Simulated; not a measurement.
Records of electronic-structure calculations.

### Trilayer GeS: surface electronic structure

The cell holds 12 atoms: 6 Ge and 6 S. Cell: a = 3.646 Å, b = 4.299 Å, c = 28.162 Å, α = 90.0°, β = 90.0°, γ = 90.0°. It derives from GeS. How the cell was made: sheets cut from a layered crystal; 3 sheets. Regions: L1, 2 atoms (1 S and 1 Ge); L2, 2 atoms (1 Ge and 1 S); L3, 2 atoms (1 S and 1 Ge); mid, 2 atoms (1 S and 1 Ge); rest, 4 atoms (2 Ge and 2 S). Vacuum lies along c.

```yaml
method: DFT, LDA, plane-wave PAW, default files, scalar-relativistic
program: unnamed code
settings: cutoff 420 eV, 8×6×1 k-mesh, Fermi-Dirac occupations, smearing width 0.02 eV, photon energies (21.2, 40.8, 1486.7, 2150, 9251.7) eV, gaussian fwhm 0.45 eV, lorentzian fwhm at zero 0.05 eV, lorentzian slope 0.05 eV per eV, sample temperature 20 K, light unpolarised, analyser angle 54.7 deg from the beam (unpolarised) or the polarisation (linear), emission gaussian fwhm 0.8 eV, DOS method Gaussian, spectral half width 0.2 eV, supercell matrix ([1, 0, 0], [0, 1, 0], [0, 0, 1]), primitive lattice ([3.646, 0.0, 0.0], [0.0, 4.299, 0.0], [0.0, 0.0, 28.16204]) Å, paw, PAW set soft 2
cost: 1 run, 73 s in all on 4 threads of Arm Neoverse V1, shared host (the runs of this entry)
notes: The program’s warnings: xc potential rough in thin density. At 1486.7 eV the valence spectrum has its highest listed peaks within 13 eV at 0.9 eV (mixed, S 3p leading), 2.2 eV (S 3p), 3.7 eV (mixed, S 3p leading), 7.9 eV (Ge 4s) and 12.7 eV (S 3s), and the deeper Ge 3d line at 24.4 eV is higher still (without the spin–orbit splitting that a measurement shows). The affinity uses the Kohn–Sham gap, which is too small, so the true affinity is lower and the true ionisation potential usually higher.
ionisation_potential: 5.17 eV
electron_affinity_kohn_sham: 3.91 eV
```

The valence top of trilayer GeS lies 5.17 eV below the vacuum and the lowest empty level 3.91 eV. The gap on the path is indirect, from a point between X and Γ to a point between Γ and Y.

[Logs are printed without paths, hosts, clocks, repeated set-up lines and the standing remarks that a program may print on its own settings, such as how far it seeks lower states.]

[Hosts, paths, dates, database ids (printed as entryN), source tags and the programs' standing remarks are cut or masked in the printed files.]

[Maps of the electrostatic potential energy from the program leave out the sawtooth potential of an applied field or a dipole correction, so their vacuum need not be flat; work functions include it.]
